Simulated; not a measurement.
# Br_N in AlN (P6_3mc), charge 0, part 2 of 2

Wanted: the geometry of Br_N at charge 0 in AlN (P6_3mc), and the states that it brings. We take a cell of 72 host atoms with 1 N taken out and 1 Br put in.

Plane-wave PAW DFT, r2SCAN; relaxation and single points of a defect supercell.

So far: Set-up; Geometry, r2SCAN.

### 3. Levels and charges at this geometry

Level of this step: plane-wave PAW DFT, r2SCAN; single point of a neutral defect supercell on the structure relaxed with r2SCAN; PAW set soft_1.

The relaxed structure is kept and the sampling changed to a 2×2×2 shifted mesh. This run also reports how far each state near the gap is spread.

The sampling is now a 2×2×2 shifted mesh.

Input file q0.point/input.yaml:

```yaml
crystal:
  checkpoint: "../q0.relax.run"
  host: checkpoint
basis:
  ecutwfc: 500
  xc_grid: 2
hamiltonian:
  xc: r2scan
  pseudopotentials: { kind: paw, paw: { folder: soft_1 } }
kpoints:
  mp_grid: { grid: [2, 2, 2], shift: [0.5, 0.5, 0.5] }
scf:
  occupations: { method: fermi_dirac, width: 0.01 }
  max_iter: 80
output:
  forces: true
  eigenvalues: true
  charged_corrections:
    epsilon: [4.49, 4.49, 4.72]
    static_epsilon: [8.15, 8.15, 9.65]
    defect_position: [0.555556, 0.444444, 0.440398]
  eigenstates: { localisation: true }
  populations: true
  band_densities: [{ bands: [v1, v1] }, { bands: [c1, c1] }]
  write_density: true
  write_potential: true
  volumetric_format: npy
  elf: true
checkpoint:
  read: "../q0.relax.run"
  write: "../q0.point.run"
  compress: false
  write_wavefunctions: false
  write_every: 100000
```

Started as:

```console
> dft run input.yaml --threads 4 --pin off --max-ram 7536MiB --backend cpu --events-out ev --progress --plain --runs-dir out
```

Numbers of over 12 decimals in the logs are rounded to 6 here.

Output:

```text
[...]
crystal.checkpoint: the structure is that of <dir>, a `relax` run, at its step 19: its result, under r2scan at a charge of 0 e; 72 atoms read, 0 with a starting moment; crystal.structure_sha256 for this input is
[...]
Crystal: 72 atoms, lattice volume = 748.907 Å³
Basis set: ecut = 500 eV, 18913 PW (Γ), exchange–correlation on 144×144×150 points (8 copies of the dense FFT grid, shifted against one another)
Bands: 217, of which v1, the nominal top of the filled ones, is band 145 counted from 1 (144 counted from 0)
Symmetry: 1 space group operations
[...]
k-points: 4 of 8 (time reversal used)
[...]
SCF iter   6: F=-35823.959229 eV  HF=-35823.959229 eV  |F-HF|=1.43e-8  |Δ(HF+E_count)|=   2.92e-7  Δρ=3.27e-6  dr2=5.74e-8  dr2_τ=7.58e-9  ethr=3.45e-11  ⟨swp⟩=11.0  Hψ=6120  notcnv=0
SCF 1 converged in 6 iterations: F = -35823.959229 eV  dr2 = 5.74e-8
[...]
SCF converged after 6 iterations
Free energy (F): -35823.959229 eV
[...]
Internal energy: -35823.959229 eV  (E = F + TS)
E sigma→0 (E₀):  -35823.959229 eV
Fermi energy:    11.875975 eV
[...]
--- Forces (eV/Å), atoms counted from 1 ---
  atom   1  Al     0.01853112    -0.01349159    -0.02055891
  atom   2  Al    -0.00494871    -0.00273129    -0.02084318
  atom   3  N      0.06440553    -0.04404395     0.04176928
  [... 7 atoms left out ...]
  atom  11  N     -0.00316101     0.04301064     0.07198556
  [... 14 atoms left out ...]
  atom  26  Al    -0.02668449     0.01141701    -0.00637263
  [... 5 atoms left out ...]
  atom  32  N     -0.03497762     0.03410842     0.01476843
  atom  33  Al     0.03283434    -0.02949442    -0.02496254
  atom  34  Al     0.03905175    -0.01977655    -0.02237387
  atom  35  Br    -0.03186628     0.01764477    -0.01220783
  [... 7 atoms left out ...]
  atom  43  N     -0.02974488    -0.00397825     0.07130883
  [... 14 atoms left out ...]
  atom  58  Al    -0.02228885     0.01679359     0.00018153
  [... 8 atoms left out ...]
  atom  67  N      0.05875651    -0.03594371     0.03581809
  [... 5 atoms left out ...]
  max |Σ_I F_I| component: 6.07e-2 eV/Å
--- Band table (eV) ---
[...]
[... further k-points left out ...]
--- Löwdin populations: 72 sites ---
  site symbol       q [e]
     0     Al      1.8528
     1     Al      1.8596
     2      N      6.0775
  [... 7 atoms left out ...]
    10      N      6.0878
  [... 14 atoms left out ...]
    25     Al      1.9436
  [... 5 atoms left out ...]
    31      N      6.0706
    32     Al      1.9411
    33     Al      2.3075
    34     Br      6.7832
  [... 7 atoms left out ...]
    42      N      6.0877
  [... 14 atoms left out ...]
    57     Al      1.9438
  [... 8 atoms left out ...]
    66      N      6.0775
  [... 5 atoms left out ...]
  spilling = 0.008828 (of n_electrons = 290.000000)
--- Band densities, each state counted as filled ---
  window                                       electrons  max residual (eV)  cut levels
  bands: [v1, v1]                               2.000000             1.7e-9           0
  bands: [c1, c1]                               2.000000             9.0e-5           0
```

Run time: 74 s. Hardware: 4 threads of Arm Neoverse V2, shared host; peak memory 3.9 GiB.

In the SCF lines HF is the Harris–Foulkes energy and dr2 the Hartree energy of the density residual, in eV; the loop may stop once dr2 is under the threshold and the program's other checks hold. Hψ counts applications of the Hamiltonian.

Under r2SCAN at a 2×2×2 shifted mesh the largest force component on this structure is 0.07 eV/Å.

From eigenstates.tsv, first k-point; energies on the run's zero. The participation number counts the atoms that a state is spread over, of 72; bands count from 0.

| spin | band | energy (eV) | occupation | participation | largest share on | share |
| --- | --- | --- | --- | --- | --- | --- |
| both | 139 | 6.661 | 2.00 | 33.2 | N19 | 0.08 |
| both | 140 | 6.741 | 2.00 | 32.0 | N11 | 0.09 |
| both | 141 | 6.842 | 2.00 | 32.7 | N16 | 0.07 |
| both | 142 | 6.934 | 2.00 | 31.7 | N48 | 0.06 |
| both | 143 | 7.015 | 2.00 | 13.6 | N43 | 0.17 |
| both | 144 | 11.223 | 2.00 | 9.3 | Al34 | 0.23 |
| both | 145 | 12.751 | 0.00 | 37.0 | Al58 | 0.08 |
| both | 146 | 12.959 | 0.00 | 60.6 | Al26 | 0.03 |
| both | 147 | 13.067 | 0.00 | 51.5 | Al58 | 0.06 |
| both | 148 | 13.120 | 0.00 | 60.2 | Al26 | 0.04 |
| both | 149 | 13.321 | 0.00 | 52.0 | Br35 | 0.07 |

Under r2SCAN at the first k-point of a 2×2×2 shifted mesh, the highest filled state is spread over 9 of 72 atoms, and the lowest empty one, 1.53 eV above it, is spread over 37 of 72 atoms.

Valence electrons by atom (Löwdin), nearest atoms first, with the excess over far atoms of the same element, which can also hold differences between inequivalent host sites (the log counts sites from 0):

| atom | distance from the centre (Å) | electrons | excess |
| --- | --- | --- | --- |
| Br35 | 0.07 | 6.783 | - |
| Al26 | 2.31 | 1.944 | 0.060 |
| Al58 | 2.31 | 1.944 | 0.060 |
| Al33 | 2.49 | 1.941 | 0.057 |
| Al34 | 2.53 | 2.307 | 0.424 |
| N11 | 3.10 | 6.088 | 0.016 |
| N43 | 3.10 | 6.088 | 0.016 |
| N3 | 3.12 | 6.077 | 0.005 |

Smooth density of the highest filled band in the ac plane at fractional y = 0.444, through the centre, with atoms of Al and N and Br within 0.45 Å of it.

Ten steps, logarithmic in the rise over the least value, from '_' (0.00 Å⁻³) to '@' (0.14 Å⁻³), each cell a mean:
```
________________________..::::..__________..::..::..
________________________..--++::____________..====..
____________________....__..::::____________::--::__
::....____________..::::::..______________________..
--::..____________..--====--..__________________::--
==--..____________..--====--..________________..::==
--......____________..--==--..________________..::==
....::..__....____..__..::::..________________....::
__....____::::..__....______________________________
......__..::::..____..______________________________
__....____________....______________________________
__..::::==++++==--::..______..________________....__
__..::==##@@@@##==::..________________________::--..
____::==##@@@@**--..__________________________......
______..::--::::________________..__________________
________..::::::..__________________________________
________....::::..__________________________________
______________....__________________________________
____________________________________________________
____________________________________________________
____________________________________________________
____________________________......__________________
______________________________................______
______________________________..................____
```
Columns run along a (9.3 Å), rows up along c (10.0 Å). Atoms in or near the plane, at fractional coordinates: Al at (0.22, 0.25), N at (0.22, 0.43), Al at (0.22, 0.75), N at (0.22, 0.94), Al at (0.56, 0.19), Br at (0.55, 0.44), Al at (0.56, 0.76), N at (0.56, 0.95), Al at (0.89, 0.25), N at (0.90, 0.44), Al at (0.89, 0.76), N at (0.89, 0.94).

Smooth density of the lowest empty band in the ac plane at fractional y = 0.444, through the centre, with atoms of Al and N and Br within 0.45 Å of it.

Values in units of 1e-2 Å⁻³, 13 rows by 16 columns, each cell a mean:
```
0.1 0.1 0.3 1.1 0.4 0.1 0.2 0.1 1.2 3.1 0.6 0.1 0.1 0.4 0.8 0.2
0.1 0.1 0.1 0.4 0.2 0.1 0.1 0.1 0.4 0.6 0.6 0.8 0.5 0.2 0.4 0.1
0.1 0.3 0.3 0.1 0.1 0.2 0.2 0.2 0.1 0.6 2.1 1.6 0.8 0.2 0.0 0.0
0.1 0.2 0.2 0.1 0.1 0.1 0.1 0.1 0.1 0.3 0.8 0.5 0.2 0.1 0.0 0.0
0.0 0.1 0.2 0.4 0.3 0.1 0.1 0.1 0.2 0.3 0.2 0.2 0.1 0.1 0.1 0.0
0.0 0.1 0.2 0.2 0.2 0.2 0.2 0.1 0.1 0.1 0.3 0.4 0.3 0.1 0.1 0.0
0.1 0.1 0.1 0.4 0.2 0.1 0.1 0.2 0.2 0.1 0.1 0.2 0.3 0.9 2.0 0.5
0.1 0.0 0.1 0.6 0.3 0.0 0.1 0.2 0.2 0.2 0.2 0.1 0.1 0.6 1.2 0.3
0.1 0.0 0.1 0.1 0.1 0.1 0.1 0.2 0.3 0.1 0.2 0.3 0.3 0.2 0.1 0.1
0.0 0.0 0.0 0.0 0.1 0.1 0.1 0.2 0.3 0.2 0.2 0.2 0.3 0.2 0.0 0.1
0.0 0.0 0.1 0.1 0.1 0.0 0.1 0.1 0.1 0.1 0.1 0.0 0.0 0.0 0.1 0.1
0.2 0.2 0.2 0.2 0.1 0.1 0.2 0.4 0.6 0.5 0.2 0.1 0.0 0.0 0.1 0.1
0.3 0.3 0.1 0.1 0.1 0.2 0.4 0.4 0.3 0.2 0.1 0.1 0.1 0.1 0.1 0.1
```
Columns run along a (9.3 Å), rows up along c (10.0 Å). Atoms in or near the plane, at fractional coordinates: Al at (0.22, 0.25), N at (0.22, 0.43), Al at (0.22, 0.75), N at (0.22, 0.94), Al at (0.56, 0.19), Br at (0.55, 0.44), Al at (0.56, 0.76), N at (0.56, 0.95), Al at (0.89, 0.25), N at (0.90, 0.44), Al at (0.89, 0.76), N at (0.89, 0.94).

ELF in the ac plane at fractional y = 0.444, through the centre, with atoms of Al and N and Br within 0.45 Å of it. It is the smooth field of the valence electrons, not physical close to the nuclei.

Values, 13 rows by 16 columns, each cell a mean:
```
0.46 0.40 0.81 0.38 0.70 0.66 0.24 0.74 0.58 0.46 0.78 0.29 0.58 0.74 0.34 0.80
0.22 0.20 0.68 0.80 0.76 0.39 0.12 0.44 0.76 0.80 0.55 0.13 0.34 0.75 0.81 0.69
0.36 0.33 0.21 0.26 0.21 0.30 0.39 0.31 0.16 0.18 0.23 0.34 0.30 0.19 0.22 0.20
0.75 0.73 0.40 0.05 0.18 0.68 0.74 0.67 0.13 0.08 0.56 0.73 0.70 0.26 0.05 0.42
0.55 0.57 0.31 0.09 0.19 0.47 0.57 0.41 0.14 0.10 0.38 0.58 0.52 0.23 0.07 0.28
0.17 0.17 0.20 0.25 0.25 0.17 0.15 0.23 0.40 0.39 0.24 0.18 0.19 0.30 0.34 0.25
0.48 0.30 0.74 0.70 0.77 0.54 0.27 0.78 0.65 0.64 0.79 0.34 0.45 0.79 0.60 0.77
0.42 0.30 0.78 0.48 0.69 0.55 0.24 0.79 0.41 0.42 0.80 0.31 0.39 0.76 0.50 0.76
0.15 0.13 0.47 0.71 0.65 0.27 0.08 0.45 0.80 0.81 0.46 0.10 0.17 0.50 0.66 0.51
0.56 0.55 0.26 0.07 0.08 0.42 0.47 0.33 0.21 0.21 0.31 0.50 0.52 0.14 0.07 0.18
0.70 0.71 0.49 0.06 0.23 0.67 0.72 0.61 0.08 0.06 0.52 0.72 0.67 0.32 0.05 0.40
0.38 0.40 0.20 0.10 0.13 0.33 0.46 0.33 0.20 0.21 0.28 0.41 0.32 0.14 0.10 0.16
0.25 0.21 0.55 0.63 0.58 0.33 0.15 0.46 0.69 0.71 0.55 0.18 0.31 0.61 0.65 0.58
```
Columns run along a (9.3 Å), rows up along c (10.0 Å). Atoms in or near the plane, at fractional coordinates: Al at (0.22, 0.25), N at (0.22, 0.43), Al at (0.22, 0.75), N at (0.22, 0.94), Al at (0.56, 0.19), Br at (0.55, 0.44), Al at (0.56, 0.76), N at (0.56, 0.95), Al at (0.89, 0.25), N at (0.90, 0.44), Al at (0.89, 0.76), N at (0.89, 0.94).

From the caveats of place-levels on the r2SCAN run of this state at a 2×2×2 shifted mesh, each cut to its opening words:

- charge 0: its alignment with the host at atomic sites is doubtful: the mean over the far sites moves by +0.0947 eV from their farther parts to their nearer, more than [...]

### 4. Outcome

| Item | Value |
| --- | --- |
| charge | 0 |
| total moment | none, the run has no spin polarisation |
| energy gained in the first finished relaxation of this state as set up | 13.17 eV, from the randomly displaced start |
| largest displacement from the ideal sites | 0.65 Å |
| neighbours of Br35 | Al 2.35, Al 2.35, Al 2.45, Al 2.50, N 3.05, N 3.05, N 3.10 Å |
| move of Br35 off its site | 0.07 Å |
| highest filled state at the first k-point | spread over 9 of 72 atoms |
| lowest empty state at the first k-point | 1.53 eV above it, spread over 37 of 72 atoms |

In words: At charge 0 the cell relaxes by 13.17 eV from its start (a figure that depends in part on that start) in its first finished relaxation; after the last one (r2SCAN) atoms stand up to 0.65 Å from the ideal sites; at the first k-point the highest filled state is spread over 9 of 72 atoms and the lowest empty one lies 1.53 eV above it. place-levels (r2SCAN) holds charge 0 at 0 μB, and puts (+1/0) at 3.61 eV (no change of the lowest state) and (0/−1) at 5.25 eV above the valence top, with a gap of 4.88 eV. The energy fell by 13.173 eV from the randomly displaced start; against the sites as typed, Al34 ends farthest off, by 0.65 Å, once the mean shift is taken out. What this leaves open: r2SCAN makes the gap too small and tends to spread out bound carriers.

[Logs are printed without paths, hosts, clocks, repeated set-up lines and the standing remarks that a program may print on its own settings, such as how far it seeks lower states.]

[Hosts, paths, dates, database ids (printed as entryN), source tags and the programs' standing remarks are cut or masked in the printed files.]

[A defect's name tells the site on which it was built; relaxed atoms can leave that site.]

[For some hosts the program warned that the k-mesh of the response run may be too coarse for force constants and the static dielectric constant; such warnings are not shown here.]
